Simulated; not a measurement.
# LiTaO3 (R3c): Ta_i (4-fold void), q = +1, part 2 of 2

Wanted: the geometry of Ta_i (4-fold void) at charge +1 in LiTaO3 (R3c), and the states that it brings. We take a cell of 80 host atoms with 1 Ta put in.

Plane-wave PAW DFT, PBEsol; relaxation and single points of a defect supercell at fixed charge in a uniform background.

So far: The starting structure; Geometry, PBEsol.

**3. Levels and charges at this geometry**

Level of this step: plane-wave PAW DFT, PBEsol; single point of a charged defect supercell on the structure relaxed with PBEsol.

The relaxed structure is kept and the sampling changed to a 2×2×2 shifted mesh. This run also reports how far each state near the gap is spread.

The sampling is now a 2×2×2 shifted mesh.

Input file qp1.point/input.yaml:

```yaml
crystal:
  checkpoint: "../qp1.relax.run"
  host: checkpoint
total_charge: 1
basis:
  ecutwfc: 420
  xc_grid: 2
hamiltonian:
  xc: pbesol
kpoints:
  mp_grid: { grid: [2, 2, 2], shift: [0.5, 0.5, 0.5] }
scf:
  occupations: { method: fermi_dirac, width: 0.01 }
  max_iter: 100
output:
  forces: true
  eigenvalues: true
  charged_corrections:
    epsilon: [5.06, 5.06, 5.17]
    static_epsilon: [42.66, 42.66, 37.55]
    defect_position: [0.37181, 0.285581, 0.319469]
  eigenstates: { localisation: true }
  populations: true
  band_densities: [{ bands: [v1, v1] }, { bands: [c1, c1] }]
  write_density: true
  write_potential: true
  volumetric_format: npy
  elf: true
checkpoint:
  read: "../qp1.relax.run"
  write: "../qp1.point.run"
  compress: false
  write_wavefunctions: false
  write_every: 100000
```

Started as:

```sh
$ dft run input.yaml --threads 4 --pin off --max-ram 14131MiB --backend cpu --events-out ev --progress --plain --runs-dir out
```

Numbers of over 12 decimals in the logs are rounded to 6 here.

Log:

```text
[...]
crystal.checkpoint: the structure is that of <dir>, a `relax` run, at its step 11: its result, under pbesol at a charge of 1 e; 81 atoms read, 0 with a starting moment; crystal.structure_sha256 for this input is
[...]
Crystal: 81 atoms, lattice volume = 840.170 Å³
Basis set: ecut = 420 eV, 16399 PW (Γ), exchange–correlation on 150×150×150 points (8 copies of the dense FFT grid, shifted against one another)
Bands: 359, of which v1, the nominal top of the filled ones, is band 278 counted from 1 (277 counted from 0)
Symmetry: 1 space group operations
[...]
k-points: 4 of 8 (time reversal used)
[...]
Stability of the state it starts from, as read at its close in the unpolarized treatment: not read negative (Ritz values of 1 − χ₀K, real part plus size of imaginary part, from 1.2 to 1.5, by its mixing steps under no symmetry)
[...]
iter 1 solved again at ethr=1.61e-6 eV; its pass at ethr=3.10e-3 eV (dr2=8.95e-3 eV) is discarded
[...]
SCF iter   8: F=-196985.136024 eV  HF=-196985.136024 eV  |F-HF|=1.70e-8  |Δ(HF+E_count)|=   3.72e-8  Δρ=1.63e-6  dr2=3.33e-8  ethr=1.80e-11  ⟨swp⟩=10.5  Hψ=8191  notcnv=0
SCF 1 converged in 8 iterations: F = -196985.136024 eV  dr2 = 3.33e-8
[...]
SCF converged after 8 iterations
Free energy (F): -196985.136024 eV
[...]
Internal energy: -196985.136024 eV  (E = F + TS)
E sigma→0 (E₀):  -196985.136024 eV
Entropy (-TS):   -0.000000 eV (-0.000 meV/atom)
Fermi energy:    11.778773 eV
[...]
--- Forces (eV/Å), atoms counted from 1 ---
  atom   1  Li    -0.00185919     0.00076404     0.00777091
  atom   2  Li    -0.00038480    -0.00594287    -0.00032935
  [... 1 atom left out ...]
  atom   4  Ta     0.01282641     0.03505987     0.02552408
  atom   5  O      0.01319976     0.00135866     0.01291594
  [... 3 atoms left out ...]
  atom   9  O      0.02307833    -0.03188238    -0.01478525
  atom  10  O     -0.04624283    -0.03732352    -0.05464083
  [... 5 atoms left out ...]
  atom  16  O     -0.02892800    -0.03377959     0.00963384
  [... 6 atoms left out ...]
  atom  23  Ta     0.11234184     0.08803116     0.07194735
  [... 3 atoms left out ...]
  atom  27  O      0.01741235    -0.02779529    -0.00635667
  [... 20 atoms left out ...]
  atom  48  O     -0.03977614    -0.01055014    -0.01868603
  [... 32 atoms left out ...]
  atom  81  Ta     0.02741335     0.04230946     0.01494406
  max |Σ_I F_I| component: 6.92e-5 eV/Å
[...]
F Makov-Payne    = n/a  (the rows are of the electrons' constant alone; dft place-levels tells what screens the charge)
[...]
--- Band table (eV) ---
[...]
[... further k-points left out ...]
--- Löwdin populations: 81 sites ---
  site symbol       q [e]
     0     Li      2.2765
     1     Li      2.2894
  [... 1 atom left out ...]
     3     Ta     11.5555
     4      O      6.6808
  [... 3 atoms left out ...]
     8      O      6.7541
     9      O      6.7120
  [... 5 atoms left out ...]
    15      O      6.7357
  [... 6 atoms left out ...]
    22     Ta     11.4839
  [... 3 atoms left out ...]
    26      O      6.7044
  [... 20 atoms left out ...]
    47      O      6.6957
  [... 32 atoms left out ...]
    80     Ta     12.0082
  spilling = 0.005224 (of n_electrons = 556.000000)
--- Band densities, each state counted as filled ---
  window                                       electrons  max residual (eV)  cut levels
  bands: [v1, v1]                               2.000000             1.1e-9           0
  bands: [c1, c1]                               2.000000             5.9e-5           0
```

Run time: 90 s. Hardware: 4 threads of Arm Neoverse V2, shared host; peak memory 5.3 GiB; 5.9 min of CPU time.

In the SCF lines HF is the Harris–Foulkes energy and dr2 the Hartree energy of the density residual, in eV; the loop may stop once dr2 is under the threshold and the program's other checks hold. Hψ counts applications of the Hamiltonian.

Under PBEsol at a 2×2×2 shifted mesh the largest force component on this structure is 0.15 eV/Å, so it isn't at rest in these settings.

States next to the filling edge at the first k-point, on the run's own zero (eigenstates.tsv). The participation number counts the atoms that a state is spread over, of 81; bands count from 0.

| spin | band | energy (eV) | occupation | participation | largest share on | share |
| --- | --- | --- | --- | --- | --- | --- |
| both | 272 | 7.961 | 2.00 | 24.4 | O25 | 0.12 |
| both | 273 | 7.991 | 2.00 | 29.7 | O50 | 0.08 |
| both | 274 | 8.035 | 2.00 | 37.6 | O78 | 0.08 |
| both | 275 | 8.077 | 2.00 | 23.8 | O80 | 0.11 |
| both | 276 | 10.727 | 2.00 | 8.7 | Ta81 | 0.26 |
| both | 277 | 11.614 | 2.00 | 9.5 | Ta81 | 0.25 |
| both | 278 | 12.000 | 0.00 | 25.5 | Ta81 | 0.09 |
| both | 279 | 12.064 | 0.00 | 26.7 | Ta64 | 0.09 |
| both | 280 | 12.153 | 0.00 | 33.0 | Ta64 | 0.07 |
| both | 281 | 12.195 | 0.00 | 31.7 | Ta64 | 0.07 |
| both | 282 | 12.234 | 0.00 | 29.6 | Ta13 | 0.09 |

Under PBEsol at the first k-point of a 2×2×2 shifted mesh, the highest filled state is spread over 10 of 81 atoms, and the lowest empty one, 0.39 eV above it, is spread over 25 of 81 atoms.

Valence electrons by atom (Löwdin), nearest atoms first, with the excess over far atoms of the same element, which can also hold differences between inequivalent host sites (the log counts sites from 0):

| atom | distance from the centre (Å) | electrons | excess |
| --- | --- | --- | --- |
| Ta81 | 0.35 | 12.008 | 0.679 |
| O48 | 1.83 | 6.696 | -0.027 |
| O5 | 1.97 | 6.681 | -0.042 |
| O10 | 1.99 | 6.712 | -0.011 |
| O16 | 2.30 | 6.736 | 0.013 |
| O27 | 2.36 | 6.704 | -0.018 |
| O9 | 2.37 | 6.754 | 0.032 |
| Li2 | 2.48 | 2.289 | 0.012 |

Smooth density of the highest filled band in the bc plane at fractional x = 0.372, through the centre, with atoms of Li and O and Ta within 0.45 Å of it.

Values in units of 1e-2 Å⁻³, 13 rows by 16 columns, each cell a mean:
```
0.0 0.0 0.0 0.0 0.0 0.0 0.0 0.1 0.1 0.2 0.1 0.0 0.0 0.0 0.0 0.0
0.0 0.0 0.0 0.0 0.0 0.0 0.0 0.0 0.0 0.1 0.1 0.0 0.0 0.0 0.0 0.0
0.0 0.0 0.0 0.0 0.0 0.0 0.0 0.0 0.0 0.0 0.2 0.2 0.1 0.0 0.0 0.0
0.2 0.2 0.0 0.0 0.0 0.0 0.0 0.0 0.0 0.0 0.2 0.4 0.2 0.0 0.0 0.0
0.2 0.3 0.0 0.0 0.0 0.0 0.0 0.0 0.0 0.0 0.0 0.0 0.2 0.3 0.0 0.1
0.8 0.1 0.1 0.0 0.0 0.0 0.0 0.0 0.0 0.0 0.0 0.0 0.1 0.3 0.1 1.2
2.2 0.6 1.2 0.4 0.1 0.0 0.0 0.0 0.0 0.0 0.0 0.0 0.0 0.0 0.1 1.1
1.4 2.1 1.3 3.0 1.0 0.1 0.0 0.0 0.0 0.0 0.0 0.0 0.0 0.0 0.0 0.2
0.1 0.3 0.5 7.7 9.9 2.4 0.3 0.1 0.0 0.0 0.0 0.0 0.0 0.0 0.0 0.0
0.1 0.1 0.3 2.1 6.5 6.6 4.7 0.5 1.1 0.1 0.1 0.1 0.0 0.0 0.0 0.1
0.3 0.1 0.1 0.2 0.7 0.7 2.8 1.4 3.4 0.7 0.2 0.2 0.0 0.0 0.0 0.0
0.1 0.2 0.1 0.4 1.1 0.5 0.2 0.9 0.3 0.4 0.1 0.0 0.0 0.0 0.0 0.0
0.0 0.1 0.0 0.1 0.3 0.3 0.1 0.2 0.1 0.4 0.3 0.1 0.0 0.0 0.0 0.0
```
Columns run along b (10.9 Å), rows up along c (10.9 Å). Atoms in or near the plane, at fractional coordinates: Li at (0.42, 0.41), O at (0.04, 0.18), Li at (0.39, 0.89), O at (0.06, 0.68), Li at (0.88, 0.40), O at (0.55, 0.20), Li at (0.89, 0.89), O at (0.56, 0.69), Ta at (0.32, 0.32).

Smooth density of the lowest empty band in the bc plane at fractional x = 0.372, through the centre, with atoms of Li and O and Ta within 0.45 Å of it.

Values in units of 1e-2 Å⁻³, 13 rows by 16 columns, each cell a mean:
```
0.3 0.2 0.3 0.1 0.0 0.0 0.0 0.1 0.0 0.1 0.0 0.0 0.0 0.0 0.0 0.1
0.1 0.1 0.1 0.0 0.0 0.0 0.0 0.0 0.0 0.0 0.0 0.0 0.0 0.0 0.0 0.0
0.2 0.2 0.2 0.1 0.0 0.0 0.0 0.0 0.0 0.1 0.1 0.1 0.0 0.0 0.0 0.1
0.6 0.3 0.3 0.3 0.0 0.0 0.0 0.0 0.2 0.1 0.2 0.2 0.1 0.1 0.0 0.1
0.1 0.6 0.3 0.3 0.1 0.0 0.1 0.1 0.1 0.1 0.1 0.2 0.2 0.3 0.1 0.2
0.6 1.1 0.6 0.2 0.1 0.0 0.0 0.1 0.2 0.1 0.0 0.0 0.0 0.0 0.1 0.6
0.3 1.1 3.0 2.6 0.9 0.1 0.0 0.0 0.1 0.1 0.1 0.0 0.0 0.0 0.0 0.1
0.2 0.2 0.8 5.2 9.5 1.7 0.0 0.0 0.0 0.1 0.1 0.0 0.0 0.0 0.0 0.0
0.1 0.1 0.2 1.3 5.6 2.2 0.1 0.0 0.1 0.1 0.0 0.0 0.0 0.0 0.0 0.0
0.2 0.2 0.4 0.6 1.9 2.9 1.2 0.1 0.4 0.4 0.2 0.1 0.1 0.0 0.0 0.1
0.3 0.2 0.3 0.3 0.3 1.3 2.4 0.7 0.5 0.6 0.1 0.1 0.1 0.0 0.0 0.0
0.2 0.1 0.0 0.1 0.4 2.9 0.6 0.9 0.6 0.1 0.1 0.0 0.0 0.1 0.0 0.1
0.5 0.6 0.3 0.0 0.0 0.2 0.4 0.1 0.4 0.1 0.0 0.0 0.0 0.0 0.0 0.2
```
Columns run along b (10.9 Å), rows up along c (10.9 Å). Atoms in or near the plane, at fractional coordinates: Li at (0.42, 0.41), O at (0.04, 0.18), Li at (0.39, 0.89), O at (0.06, 0.68), Li at (0.88, 0.40), O at (0.55, 0.20), Li at (0.89, 0.89), O at (0.56, 0.69), Ta at (0.32, 0.32).

Electrostatic potential energy in the bc plane at fractional x = 0.372, through the centre, with atoms of Li and O and Ta within 0.45 Å of it. With pseudopotentials it is smooth inside the atoms' cores, unlike the true potential.

Values in eV, 13 rows by 16 columns, each cell a mean:
```
  7  -4   9  13  12   0  -3  10   7  -4  10  14  12   0  -1  11
 11  -3   3  14  14   5 -13   1  12   2   8  14  14   5 -15   1
 12  11   7   9  13  14  11   9  10  11   7   9  13  13  10   9
-17  -5   3  -3   6  12  14   8 -22  -9   3  -2   5  12  14  11
 -9 -24   4   4  -1 -11   9  10  -6 -20   6   6  -2  -9  10  10
  0   4  11  12  11   6   8  10   4   5  11  13  12   8  11   7
  4   2   8  11  12  10   4   8   7   2   9  13  12   7   9  11
  9  -4   7   0  -6   4  -3  -9   6 -13   1  14  12  -3 -16   5
 12  11   9  -6 -29 -24   0   6   9   9   7  13  14  11   0   4
  0   9   8   6 -13 -27 -13   3  -8   6   4   3  10  14  14   8
-27 -15   6   5   0  -3   2   5 -21 -19   6   0  -1   5  13   6
  1  -4  10  10   4  -9   8   7   4   3  12  10   5  -8   9   9
  4   5  11  13  12  11  12  10   3   5  12  14  13  11  12  11
```
Columns run along b (10.9 Å; values clipped at the 3rd and 97th percentile), rows up along c (10.9 Å). Atoms in or near the plane, at fractional coordinates: Li at (0.42, 0.41), O at (0.04, 0.18), Li at (0.39, 0.89), O at (0.06, 0.68), Li at (0.88, 0.40), O at (0.55, 0.20), Li at (0.89, 0.89), O at (0.56, 0.69), Ta at (0.32, 0.32).

**4. Summary of results**

```
charge                                                                 : +1
total moment                                                           : none, the run has no spin polarisation
energy gained in the first finished relaxation of this state as set up : 11.39 eV, from the start as set up
largest displacement from the places given at the start                : 0.63 Å
neighbours of Ta81                                                     : O 2.05, O 2.07, O 2.09, O 2.12, O 2.13, O 2.14 Å
highest filled state at the first k-point                              : spread over 10 of 81 atoms
lowest empty state at the first k-point                                : 0.39 eV above it, spread over 25 of 81 atoms
```

At charge +1 the cell relaxes by 11.39 eV from its start (a figure that depends in part on that start) in its first finished relaxation; after the last one (PBEsol) atoms stand up to 0.63 Å from the places given at the start; at the first k-point the highest filled state is spread over 10 of 81 atoms and the lowest empty one lies 0.39 eV above it. The energy fell by 11.386 eV from the randomly displaced start; against the sites as typed, Li2 ends farthest off, by 0.63 Å. Keep in mind: PBEsol makes the gap too small and tends to spread out bound carriers; spin–orbit coupling, which can matter with heavy atoms, is left out; force components of up to 0.15 eV/Å remain in a run at the final settings.

[Logs are printed without paths, hosts, clocks, repeated set-up lines and the standing remarks that a program may print on its own settings, such as how far it seeks lower states.]

[Hosts, paths, dates, database ids (printed as entryN), source tags and the programs' standing remarks are cut or masked in the printed files.]

[A defect's name tells the site on which it was built; relaxed atoms can leave that site.]

[For some hosts the program warned that the k-mesh of the response run may be too coarse for force constants and the static dielectric constant; such warnings are not shown here.]
